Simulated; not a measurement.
# Charge state +1 of V_K (site 2) in K3YF6 (P2_1/c), part 2 of 2

One charge state (+1) of a vacancy in K3YF6 (P2_1/c), run in a cell of 60 host atoms with 1 K taken out.

Plane-wave PAW DFT, PBEsol; relaxation and single points of a defect supercell at fixed charge in a uniform background.

So far: The structure; Relaxing the atoms, PBEsol.

## Step 3: Levels and charges at this geometry

Level of this step: plane-wave PAW DFT, PBEsol; single point of a charged defect supercell on the structure relaxed with PBEsol.

Defect states can disperse in a cell of this size, so the energy is taken again at a 2×2×2 shifted mesh, on the relaxed structure. This run also reports how far each state near the gap is spread.

The sampling is now a 2×2×2 shifted mesh.

qp1.point/input.yaml

```yaml
crystal:
  checkpoint: "../qp1.relax_smeared.run"
  host: checkpoint
total_charge: 1
basis:
  ecutwfc: 420
  xc_grid: 2
hamiltonian:
  xc: pbesol
kpoints:
  mp_grid: { grid: [2, 2, 2], shift: [0.5, 0.5, 0.5] }
scf:
  occupations: { method: fermi_dirac, width: 0.01 }
  max_iter: 80
output:
  forces: true
  eigenvalues: true
  charged_corrections:
    epsilon: [2.04, 2.03, 2.02]
    static_epsilon: [[8.87, 0.0, -5.17], [0.0, 8.32, 0.0], [-5.17, 0.0, 21.25]]
    defect_position: [0.425375, 0.127711, 0.742106]
  eigenstates: { localisation: true }
  populations: true
  band_densities: [{ bands: [v1, v1] }, { bands: [c1, c1] }]
  write_density: true
  write_potential: true
  volumetric_format: npy
checkpoint:
  read: "../qp1.relax_smeared.run"
  write: "../qp1.point.run"
  compress: false
  write_wavefunctions: false
  write_every: 100000
```

Started as:

```bash
> dft run input.yaml --threads 4 --pin off --max-ram 7536MiB --backend cpu --events-out ev --progress --plain --runs-dir out
```

Numbers of over 12 decimals in the logs are rounded to 6 here.

Log:

```text
[...]
crystal.checkpoint: the structure is that of <dir>, a `relax` run, at its step 6: its result, under pbesol at a charge of 1 e; 59 atoms read, 0 with a starting moment; crystal.structure_sha256 for this input is
[...]
Crystal: 59 atoms, lattice volume = 1104.709 Å³
Basis set: ecut = 420 eV, 21597 PW (Γ), exchange–correlation on 192×128×150 points (8 copies of the dense FFT grid, shifted against one another)
Bands: 294, of which v1, the nominal top of the filled ones, is band 235 counted from 1 (234 counted from 0)
Symmetry: 1 space group operations
[...]
k-points: 4 of 8 (time reversal used)
[...]
Stability of the state it starts from, as read at its close in the unpolarized treatment: not read negative (Ritz values of 1 − χ₀K, real part plus size of imaginary part, from 1.1 to 1.2, by its mixing steps under no symmetry)
[...]
iter 1 solved again at ethr=1.11e-5 eV; its pass at ethr=3.10e-3 eV (dr2=5.23e-2 eV) is discarded
[...]
SCF iter  23: F=-77452.249439 eV  HF=-77452.249439 eV  |F-HF|=7.11e-8  |Δ(HF+E_count)|=   3.45e-9  Δρ=2.51e-6  dr2=8.58e-8  ethr=2.13e-11  ⟨swp⟩=6.0  Hψ=5304  notcnv=0
SCF 1 converged in 23 iterations: F = -77452.249439 eV  dr2 = 8.58e-8
[...]
WARN: The input density's exchange-correlation potential varies sharply where the density is thin. Do not read a vacuum level from v_tot or v_xc, or from such a field of the output density. [...]
SCF converged after 23 iterations
Free energy (F): -77452.249439 eV
[...]
Internal energy: -77452.201003 eV  (E = F + TS)
E sigma→0 (E₀):  -77452.225221 eV
Entropy (-TS):   -0.048436 eV (-0.821 meV/atom)
Fermi energy:    0.480292 eV
[...]
--- Forces (eV/Å), atoms counted from 1 ---
  atom   1  K      0.00345601    -0.00180399     0.00071327
  atom   2  K      0.00228489     0.00446103    -0.00266464
  [... 10 atoms left out ...]
  atom  13  K     -0.00067616     0.00144922     0.00322262
  [... 2 atoms left out ...]
  atom  16  K      0.00535684     0.00050559     0.00140567
  [... 14 atoms left out ...]
  atom  31  F      0.00146475     0.00067020    -0.00320996
  [... 2 atoms left out ...]
  atom  34  F     -0.00360660     0.00333704    -0.00995088
  [... 2 atoms left out ...]
  atom  37  F     -0.00168368     0.00195223    -0.00027499
  [... 2 atoms left out ...]
  atom  40  F     -0.00266156    -0.00232312    -0.00040974
  [... 2 atoms left out ...]
  atom  43  F      0.00075008     0.00155187    -0.00079826
  [... 5 atoms left out ...]
  atom  49  F     -0.00970744     0.00349710     0.00039752
  [... 4 atoms left out ...]
  atom  54  F     -0.00007367     0.00373342     0.00446396
  [... 3 atoms left out ...]
  atom  58  F     -0.00147738     0.00016474    -0.00099989
  [... 1 atom left out ...]
  max |Σ_I F_I| component: 1.68e-5 eV/Å
--- Charged-cell corrections in eV (Makov–Payne, q = +1.000 e, ε = [2.040, 2.030, 2.020] of the electrons, [[8.870, 0.000, -5.170], [0.000, 8.320, 0.000], [-5.170, 0.000, 21.250]] with the ions) ---
[...]
F Makov-Payne    = n/a  (the rows are of the electrons' constant alone; dft place-levels tells what screens the charge)
[...]
--- Band table (eV) ---
[...]
[... further k-points left out ...]
--- Löwdin populations: 59 sites ---
  site symbol       q [e]
     0      K      8.1356
     1      K      8.1312
  [... 10 atoms left out ...]
    12      K      8.1364
  [... 2 atoms left out ...]
    15      K      8.1376
  [... 14 atoms left out ...]
    30      F      7.5399
  [... 2 atoms left out ...]
    33      F      7.5284
  [... 2 atoms left out ...]
    36      F      7.5168
  [... 2 atoms left out ...]
    39      F      7.5581
  [... 2 atoms left out ...]
    42      F      7.5570
  [... 5 atoms left out ...]
    48      F      7.5607
  [... 4 atoms left out ...]
    53      F      7.5256
  [... 3 atoms left out ...]
    57      F      7.5688
  [... 1 atom left out ...]
  spilling = 0.003392 (of n_electrons = 470.000000)
--- Band densities, each state counted as filled ---
  window                                       electrons  max residual (eV)  cut levels
  bands: [v1, v1]                               2.000000             5.6e-9           0
  bands: [c1, c1]                               2.000000             5.0e-9           0
```

Wall time 60 s (4 threads of Intel Xeon 6975P-C (Granite Rapids), shared host); peak memory 5.3 GiB; 3.7 min of CPU time.

Under PBEsol at a 2×2×2 shifted mesh the largest force component on this structure is 0.01 eV/Å.

From eigenstates.tsv, first k-point; energies on the run's zero. The participation number counts the atoms that a state is spread over, of 59; bands count from 0.

| spin | band | energy (eV) | occupation | participation | largest share on | share |
| --- | --- | --- | --- | --- | --- | --- |
| both | 230 | 0.443 | 1.95 | 22.9 | F27 | 0.08 |
| both | 231 | 0.446 | 1.94 | 29.8 | F53 | 0.06 |
| both | 232 | 0.453 | 1.88 | 31.0 | F38 | 0.06 |
| both | 233 | 0.460 | 1.77 | 25.0 | F38 | 0.08 |
| both | 234 | 0.466 | 1.63 | 18.7 | F37 | 0.12 |
| both | 235 | 0.473 | 1.34 | 23.4 | F38 | 0.08 |
| both | 236 | 7.901 | 0.00 | 52.2 | F54 | 0.03 |
| both | 237 | 8.079 | 0.00 | 54.0 | F31 | 0.03 |
| both | 238 | 8.960 | 0.00 | 34.7 | Y19 | 0.07 |
| both | 239 | 9.084 | 0.00 | 33.1 | Y22 | 0.10 |
| both | 240 | 9.140 | 0.00 | 24.1 | Y21 | 0.10 |

Valence electrons by atom (Löwdin), nearest atoms first, with the excess over far atoms of the same element, which can also hold differences between inequivalent host sites (the log counts sites from 0):

```csv
atom,distance from the centre (Å),electrons,excess
F31,2.86,7.540,-0.022
F54,2.90,7.526,-0.036
F37,2.92,7.517,-0.045
F34,3.11,7.528,-0.034
F40,3.33,7.558,-0.004
F58,3.35,7.569,0.007
F49,3.42,7.561,-0.001
K13,3.52,8.136,-0.003
```

Valence density in the ab plane at fractional z = 0.742, through the centre, with atoms of K and F within 0.45 Å of it. It is the smooth field of the valence electrons, not physical close to the nuclei.

Values in units of 1e0 e/Å³, 13 rows by 16 columns, each cell a mean:
```
0.4 3.3 2.3 0.1 0.0 0.0 0.0 0.1 1.8 1.5 0.1 0.0 0.1 0.1 1.7 1.5
0.3 1.9 0.7 0.0 0.0 0.0 0.0 0.2 5.7 2.4 0.1 0.7 1.7 0.3 0.1 0.1
0.0 0.1 0.0 0.0 0.1 0.1 0.0 0.1 0.8 0.2 0.1 2.3 3.4 0.3 0.0 0.0
0.0 0.0 0.0 0.3 2.2 0.3 0.2 0.7 0.1 0.0 0.1 1.3 1.2 0.2 0.1 0.0
0.0 0.0 0.0 1.1 4.5 0.4 1.9 2.9 0.3 0.0 0.0 0.1 0.2 2.9 1.2 0.0
0.1 0.6 0.4 0.3 0.4 0.2 2.1 1.9 0.1 0.0 0.0 0.0 0.4 6.2 1.3 0.0
0.6 3.4 1.3 0.0 0.0 0.0 0.3 0.2 0.0 0.1 0.1 0.0 0.1 0.6 0.1 0.0
0.9 3.0 0.7 0.1 0.0 0.0 0.0 0.0 0.1 1.5 1.2 0.1 0.2 0.2 0.0 0.0
0.2 0.4 0.4 1.0 0.1 0.0 0.0 0.0 0.1 3.3 1.5 0.5 2.5 0.8 0.0 0.0
0.0 0.1 3.2 5.2 0.2 0.0 0.0 0.0 0.1 0.4 0.1 1.2 3.5 0.7 0.0 0.0
0.0 0.1 1.3 1.2 0.0 0.0 0.0 0.0 0.0 0.0 0.0 0.4 0.8 0.1 0.0 0.0
0.1 0.1 0.1 0.1 0.0 0.0 0.0 0.0 0.0 0.0 0.0 0.0 0.0 0.0 0.1 0.3
0.2 1.0 1.1 0.1 0.0 0.0 0.0 0.0 0.1 0.1 0.0 0.0 0.0 0.0 1.7 2.9
```
Columns run along a (14.2 Å), rows up along b (9.1 Å). Atoms in or near the plane, at fractional coordinates: K at (0.11, 0.94), K at (0.44, 0.61), K at (0.78, 0.27), K at (0.09, 0.46), K at (0.75, 0.80), F at (0.28, 0.65), F at (0.62, 0.35), F at (0.95, 0.99), F at (0.18, 0.26), F at (0.54, 0.89), F at (0.84, 0.59).

Electrostatic potential energy in the ab plane at fractional z = 0.742, through the centre, with atoms of K and F within 0.45 Å of it. With pseudopotentials it is smooth inside the atoms' cores, unlike the true potential.

Ten even steps from '0' (-38 eV) to '9' (9 eV), each cell a mean:
```
9850003799999999999998789999999999993148
9730004899999999999972039999988889998799
9851147899999999999940039999864468999999
9876678999999999999951379998520047999999
9998999999999999999998899997300048999999
9999999999999999999999999997300268999999
9999999999547999876789999998533689999999
9999999995115998521478999998878899889999
9999999994127986100268999999999984139999
9998889998689984000379999999999950028999
9986568999999985213689999999999951159999
9741026899999988667899999999999997899999
8510016899999999899999999999999999999999
8500037999999999999999997799999999999999
8632478999999999999999951279987678999999
9877899989999999999999831389863126899999
9999997326999999999999965799730005899999
9999983005999999999999999998610026899999
9999982028999999999999999998731258999999
9999997689999999999999999999876789999999
9999999999999999999999999999998999999999
9999999999999999999999999999999999999999
9998767899999999999999999999999999998548
9974114799999999999999999999999999993017
```
Columns run along a (14.2 Å; values clipped at the 3rd and 97th percentile), rows up along b (9.1 Å). Atoms in or near the plane, at fractional coordinates: K at (0.11, 0.94), K at (0.44, 0.61), K at (0.78, 0.27), K at (0.09, 0.46), K at (0.75, 0.80), F at (0.28, 0.65), F at (0.62, 0.35), F at (0.95, 0.99), F at (0.18, 0.26), F at (0.54, 0.89), F at (0.84, 0.59).

From the caveats of place-levels on the PBEsol run of this state at a 2×2×2 shifted mesh, each cut to its opening words:

- charge +1: it parts from the run at its places by a charge that spreads by about 3.5 Å along one vector (1.4 Å or more is wide), by its potential at epsilon [2.04, 2.03, [...]
- charge +1: its displacements don't fall off away from the defect: farther atoms stand 0.068 Å off the host's places

## Step 4: Outcome

| Property | Result |
| --- | --- |
| charge | +1 |
| total moment | none, the run has no spin polarisation |
| energy over the lowest state of this charge, uncorrected | 0.06 eV |
| energy gained in the first finished relaxation of this state as set up | 0.80 eV, from the randomly displaced start |
| largest displacement from the ideal sites | 0.51 Å |
| atoms nearest to the centre | F 2.86, F 2.90, F 2.92, F 3.11, F 3.33, F 3.35 Å |
| states at the filling edge | filled in part |

At charge +1 the cell relaxes by 0.80 eV from its start (a figure that depends in part on that start) in its first finished relaxation; after the last one (PBEsol) atoms stand up to 0.51 Å from the ideal sites. place-levels (PBEsol) holds charge +1 at 2 μB (lowest) and 0 μB (0.05 eV over the lowest), and puts (+1/0) at 0.00 eV (with band filling) above the valence top, with a gap of 6.62 eV. Another run of this charge, with another spin or start, lies 0.06 eV lower under PBEsol at a 2×2×2 shifted mesh, a margin that sampling or further relaxation can turn. The energy fell by 0.796 eV from the randomly displaced start; against the sites as typed, F40 ends farthest off, by 0.51 Å, once the mean shift is taken out. Under PBEsol at a 2×2×2 shifted mesh, some levels at the filling edge are filled in part, under a smearing of 0.01 eV. Fixed occupations did not converge here, and a width of 0.01 eV did. What this leaves open: PBEsol makes the gap too small and tends to spread out bound carriers.

[Logs are printed without paths, hosts, clocks, repeated set-up lines and the standing remarks that a program may print on its own settings, such as how far it seeks lower states.]

[Hosts, paths, dates, database ids (printed as entryN), source tags and the programs' standing remarks are cut or masked in the printed files.]

[A defect's name tells the site on which it was built; relaxed atoms can leave that site.]

[For some hosts the program warned that the k-mesh of the response run may be too coarse for force constants and the static dielectric constant; such warnings are not shown here.]
